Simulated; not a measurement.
# The complex V_C-H in MgB2C2 (Pnnm) at charge +1, part 2 of 2

Aim: the structure, spin and electronic states of V_C-H in MgB2C2 (Pnnm) with charge +1. The model is a cell of 80 host atoms with 1 C taken out and 1 H put in.

Plane-wave PAW DFT, PBEsol; relaxation and single points of a defect supercell at fixed charge in a uniform background.

So far. Step 2 (Geometry, PBEsol): Among the atoms that came to bonding distance: H80–B45 1.24 Å (from 1.70).

**3. Single point on the relaxed structure**

Level of this step: plane-wave PAW DFT, PBEsol; single point of a charged defect supercell on the structure relaxed with PBEsol.

This run also reports how far each state near the gap is spread.

Input file qp1.point/input.yaml:

```yaml
crystal:
  checkpoint: "../qp1.relax.run"
  host: checkpoint
total_charge: 1
basis:
  ecutwfc: 420
  xc_grid: 2
hamiltonian:
  xc: pbesol
kpoints:
  mp_grid: { grid: [1, 1, 1] }
scf:
  occupations: { method: fixed }
  max_iter: 80
output:
  forces: true
  eigenvalues: true
  charged_corrections:
    epsilon: [10.49, 6.47, 9.37]
    static_epsilon: [15.98, 10.31, 13.23]
    defect_position: [0.497092, 0.282568, 0.625]
  eigenstates: { localisation: true }
  populations: true
  band_densities: [{ bands: [v1, v1] }, { bands: [c1, c1] }]
  write_density: true
  write_potential: true
  volumetric_format: npy
checkpoint:
  read: "../qp1.relax.run"
  write: "../qp1.point.run"
  compress: false
  write_wavefunctions: false
  write_every: 100000
```

Started as:

```bash
dft run input.yaml --threads 4 --pin off --max-ram 6594MiB --backend cpu --events-out ev --progress --plain --runs-dir out
```

Numbers of over 12 decimals in the logs are rounded to 6 here.

The log of the run:

```text
[...]
crystal.checkpoint: the structure is that of <dir>, a `relax` run, at its step 15: its result, under pbesol at a charge of 1 e; 80 atoms read, 0 with a starting moment; crystal.structure_sha256 for this input is
[...]
Crystal: 80 atoms, lattice volume = 732.606 Å³
Basis set: ecut = 420 eV, 14317 PW (Γ), exchange–correlation on 120×120×150 points (8 copies of the dense FFT grid, shifted against one another)
Bands: 270, of which v1, the nominal top of the filled ones, is band 190 counted from 1 (189 counted from 0)
Symmetry: 1 space group operations
[...]
k-points: 1
[...]
SCF iter   1: F=—  HF=-43159.291726 eV  |F-HF|=—  |Δ(HF+E_count)|=         —  Δρ=1.30e-6  dr2=1.54e-8  ethr=1.28e-11  ⟨swp⟩=3.0  Hψ=635  notcnv=0
[...]
SCF iter   2: F=-43159.291726 eV  HF=-43159.291726 eV  |F-HF|=1.21e-9  |Δ(HF+E_count)|=  7.93e-10  Δρ=7.49e-7  dr2=4.24e-9  ethr=4.04e-12  ⟨swp⟩=7.0  Hψ=1157  notcnv=0
SCF 1 converged in 2 iterations: F = -43159.291726 eV  dr2 = 4.24e-9
[...]
SCF converged after 2 iterations
Free energy (F): -43159.291726 eV
[...]
Internal energy: -43159.291726 eV  (E = F + TS)
E sigma→0 (E₀):  -43159.291726 eV
Fermi energy:    7.744084 eV
[...]
--- Forces (eV/Å), atoms counted from 1 ---
  atom   1  Mg     0.00047707     0.00150744    -0.00034780
  atom   2  Mg    -0.00048389    -0.00066090     0.00013502
  [... 39 atoms left out ...]
  atom  42  Mg    -0.00850668     0.00356661    -0.00015505
  [... 1 atom left out ...]
  atom  44  Mg    -0.00017710    -0.00078026    -0.00073348
  atom  45  B     -0.00055642    -0.00306334    -0.00024369
  [... 6 atoms left out ...]
  atom  52  B     -0.00180448    -0.00000022     0.00753951
  [... 4 atoms left out ...]
  atom  57  C      0.00310024     0.00084921    -0.00462208
  [... 5 atoms left out ...]
  atom  63  Mg     0.00250074     0.00118904     0.00159754
  [... 7 atoms left out ...]
  atom  71  B      0.00709169     0.00099101     0.00648205
  [... 4 atoms left out ...]
  atom  76  C      0.00066346     0.00613515     0.00349774
  atom  77  C     -0.00220600     0.00166518    -0.00112846
  [... 2 atoms left out ...]
  atom  80  H      0.00265910    -0.00028276    -0.00112732
  max |Σ_I F_I| component: 6.87e-5 eV/Å
[...]
F Makov-Payne    = n/a  (the rows are of the electrons' constant alone; dft place-levels tells what screens the charge)
[...]
--- Band table (eV) ---
[...]
--- Löwdin populations: 80 sites ---
  site symbol       q [e]
     0     Mg      8.3163
     1     Mg      8.3147
  [... 39 atoms left out ...]
    41     Mg      8.3477
  [... 1 atom left out ...]
    43     Mg      8.3544
    44      B      3.4251
  [... 6 atoms left out ...]
    51      B      3.1379
  [... 4 atoms left out ...]
    56      C      4.6168
  [... 5 atoms left out ...]
    62     Mg      8.3544
  [... 7 atoms left out ...]
    70      B      3.1396
  [... 4 atoms left out ...]
    75      C      4.6011
    76      C      4.6168
  [... 2 atoms left out ...]
    79      H      1.0333
  spilling = 0.005091 (of n_electrons = 380.000000)
--- Band densities, each state counted as filled ---
  window                                       electrons  max residual (eV)  cut levels
  bands: [v1, v1]                               2.000000            8.1e-10           0
  bands: [c1, c1]                               2.000000             2.3e-5           0
```

The job ended after 3.4 s (4 threads of Intel Xeon Platinum 8375C at 2.90GHz (Ice Lake), shared host; peak memory 0.92 GiB).

States next to the filling edge at the first k-point, on the run's own zero (eigenstates.tsv). The participation number counts the atoms that a state is spread over, of 80; bands count from 0.

| spin | band | energy (eV) | occupation | participation | largest share on | share |
| --- | --- | --- | --- | --- | --- | --- |
| both | 184 | 7.035 | 2.00 | 28.3 | C79 | 0.08 |
| both | 185 | 7.057 | 2.00 | 27.1 | C54 | 0.10 |
| both | 186 | 7.168 | 2.00 | 32.9 | C16 | 0.06 |
| both | 187 | 7.686 | 2.00 | 57.2 | B45 | 0.05 |
| both | 188 | 7.710 | 2.00 | 31.0 | C13 | 0.04 |
| both | 189 | 7.744 | 2.00 | 38.6 | B71 | 0.08 |
| both | 190 | 9.164 | 0.00 | 29.1 | B46 | 0.10 |
| both | 191 | 9.217 | 0.00 | 38.6 | B71 | 0.05 |
| both | 192 | 9.519 | 0.00 | 41.8 | B65 | 0.06 |
| both | 193 | 9.587 | 0.00 | 51.1 | B12 | 0.04 |
| both | 194 | 9.758 | 0.00 | 39.4 | B6 | 0.08 |

Under PBEsol at the zone centre alone, the highest filled state is spread over 39 of 80 atoms, and the lowest empty one, 1.42 eV above it, is spread over 29 of 80 atoms.

Löwdin populations of the atoms near the centre, and their excess over far atoms of the same element, which can also hold differences between inequivalent host sites (the log counts sites from 0):

| atom | distance from the centre (Å) | electrons | excess |
| --- | --- | --- | --- |
| B45 | 1.58 | 3.425 | 0.290 |
| H80 | 1.59 | 1.033 | - |
| B71 | 1.79 | 3.140 | 0.004 |
| B52 | 1.80 | 3.138 | 0.003 |
| Mg63 | 2.32 | 8.354 | 0.039 |
| Mg44 | 2.32 | 8.354 | 0.039 |
| Mg42 | 2.38 | 8.348 | 0.032 |
| C77 | 2.70 | 4.617 | -0.010 |

Smooth density of the highest filled band in the ab plane at fractional z = 0.625, through the centre, with atoms of Mg and B and C and H within 0.45 Å of it.

Ten steps, logarithmic in the rise over the least value, from '_' (-0.02 × 1e-2 Å⁻³) to '@' (7.57 × 1e-2 Å⁻³), each cell a mean:
```
....______..::..______..::..____::++##**--....::
==--::..........____..........__..==++==::--==++
##**==::......__....::----::....__..--::::==**##
@@##++--::........--==++==--::..____......::++%%
@@%%++--::........--**##**==::....____....::--**
%%++--::....____..::**%%##==........____::--**%%
%%**::....__________::**%%++--..__..____..--++##
****--..__________..--**@@@@##==......____::==++
====::..__________..--**%%@@%%**--::::..__..::--
::::..______________..--++######==--==::____..::
______________________..::==++++----==::..______
..____________....::--::::....::..::--::______..
..______..::::----====++++==--::......________..
....____::++++--==++++******++==::..__________..
--::....--**%%##--==++**####**++==::..____..::--
++--..__--**%%@@##::++**######**++--::....::==++
##++::__::**%%@@%%==--**##%%%%##**==::....--++##
%%**--....==##@@@@**::++##%%%%##**==--..__..++%%
%%==..____::++%%%%**::==##%%%%##**==::..__..::**
@@%%++::..__::==++==..--**####**++==::____::==##
%%%%##++::......--::..::==****++==::____..::==**
**##****------......__..--====--....::::::::--++
==++++==::--==--________..::::....==++==--::::--
..::::::..::==--..______......__--++****==::....
```
Columns run along a (8.5 Å), rows up along b (8.5 Å). Atoms in or near the plane, at fractional coordinates: Mg at (0.00, 0.50), Mg at (0.50, 0.00), B at (0.30, 0.41), B at (0.81, 0.93), B at (0.20, 0.08), B at (0.69, 0.57), C at (0.00, 0.22), C at (0.50, 0.72), C at (0.00, 0.78), H at (0.33, 0.25).

Smooth density of the lowest empty band in the ab plane at fractional z = 0.625, through the centre, with atoms of Mg and B and C and H within 0.45 Å of it.

Ten steps, logarithmic in the rise over the least value, from '0' (0.00 Å⁻³) to '9' (0.11 Å⁻³), each cell a mean:
```
322234332222203444599864
222222222232224567877653
222222222333224568998532
544333222344323567899755
544443322255423567788755
743444433246523566666534
763244443224434666665424
664233443322445677665324
554223333332333688765323
454322222222222457655322
233222222222124676433322
222222222221123577522211
322223234322122456532222
222234446532122234432222
222334436642222222222233
222334434543223332222233
322344432443223443322234
323444442333223444332234
444555442233322343332223
355666542233322222222211
234576543223332222222222
222345543222332223444332
322354322222222234676543
323355422123222224798754
```
Columns run along a (8.5 Å), rows up along b (8.5 Å). Atoms in or near the plane, at fractional coordinates: Mg at (0.00, 0.50), Mg at (0.50, 0.00), B at (0.30, 0.41), B at (0.81, 0.93), B at (0.20, 0.08), B at (0.69, 0.57), C at (0.00, 0.22), C at (0.50, 0.72), C at (0.00, 0.78), H at (0.33, 0.25).

Electrostatic potential energy in the ab plane at fractional z = 0.625, through the centre, with atoms of Mg and B and C and H within 0.45 Å of it. With pseudopotentials it is smooth inside the atoms' cores, unlike the true potential.

Values in eV, 13 rows by 16 columns, each cell a mean:
```
  7   8   9   8   8   9   5 -18 -43 -20   4   1 -37 -42  -4   7
 -1   9  11  12  12  11  10   6   2   2   7   7 -10 -32 -11  -8
-48  -4  11  12  12  12   6 -11  -5   9  10  11  10   7   2 -40
-26  -5  10  12  12  12   6 -38 -52  -7   8  10  11  11  10  -3
  6   8  11  12  12  12  10   0 -18  -7 -18 -15   5   9   6   4
-22   3   9  10  10  10   9   8   8   5 -28 -50 -14   6  -5 -33
-56 -16   5   0 -12   0   8   7   7   8   4  -9  -2   7  -2 -42
-15  -5   5  -4 -45 -41   0   9   9   9  10  11  11  11   8  -1
  6   8   9   8  -8 -20   1  11  12  12  12  12  12  12   9   5
-32   3  11  11  -1 -28   5  12  12  12  13  13  13  12   4 -33
-46 -14  -2   1   8   3   6   9  10  11  12  12  12  12   9 -18
  3   1 -29 -45  -9   7   1  -8  -2   7  10  11  11  11  10   8
  7   7  -5 -31 -14   5  -4 -46 -49 -10   7   6  -2   3   8   7
```
Columns run along a (8.5 Å; values clipped at the 3rd and 97th percentile), rows up along b (8.5 Å). Atoms in or near the plane, at fractional coordinates: Mg at (0.00, 0.50), Mg at (0.50, 0.00), B at (0.30, 0.41), B at (0.81, 0.93), B at (0.20, 0.08), B at (0.69, 0.57), C at (0.00, 0.22), C at (0.50, 0.72), C at (0.00, 0.78), H at (0.33, 0.25).

From the caveats of place-levels on the PBEsol run of this state at the zone centre alone, each cut to its opening words:

- charge +1: how wide its charge is, is not read beside other atoms or cores, and a band state would take no correction
- charge +1: its only k-point is the zone centre, where a defect's energies can be off by tenths of an eV or more
- charge +1: the far atoms show a dipole or second moment of the defect's charge, for which the correction takes or leaves out 0.094 eV: further moments aren't read, and [...]
- charge +1: its displacements don't fall off away from the defect: farther atoms stand 0.023 Å off the host's places

**4. Summary of results**

| Quantity | Value |
| --- | --- |
| charge | +1 |
| total moment | none, the run has no spin polarisation |
| energy gained in the first finished relaxation of this state as set up | 7.82 eV, from the start as set up |
| largest displacement from the places given at the start | 1.67 Å |
| atoms nearest to the centre | B 1.58, H 1.59, B 1.79, B 1.80, Mg 2.32, Mg 2.32 Å |
| correction by place-levels, image charge and alignment (PBEsol) | 0.08 eV |
| highest filled state at the first k-point | spread over 39 of 80 atoms |
| lowest empty state at the first k-point | 1.42 eV above it, spread over 29 of 80 atoms |

What this shows: At charge +1 the cell relaxes by 7.82 eV from its start (a figure that depends in part on that start) in its first finished relaxation; after the last one (PBEsol) atoms stand up to 1.67 Å from the places given at the start; at the first k-point the highest filled state is spread over 39 of 80 atoms and the lowest empty one lies 1.42 eV above it. place-levels (PBEsol) holds charge +1 at 0 μB (lowest) and 2 μB (0.97 eV over the lowest), and puts (+2/+1) at -0.42 eV (no change of the lowest state) and (+1/0) at 0.88 eV above the valence top, with a gap of 1.29 eV. The energy fell by 7.820 eV from the randomly displaced start; against the sites as typed, H80 ends farthest off, by 1.67 Å, once the mean shift is taken out. What this leaves open: sampling at the zone centre alone can move energies of charged and open-shell states by tenths of an eV or more in cells of this size; the images are only 8.5 Å apart; PBEsol makes the gap too small and tends to spread out bound carriers.

[Logs are printed without paths, hosts, clocks, repeated set-up lines and the standing remarks that a program may print on its own settings, such as how far it seeks lower states.]

[Hosts, paths, dates, database ids (printed as entryN), source tags and the programs' standing remarks are cut or masked in the printed files.]

[A defect's name tells the site on which it was built; relaxed atoms can leave that site.]

[For some hosts the program warned that the k-mesh of the response run may be too coarse for force constants and the static dielectric constant; such warnings are not shown here.]
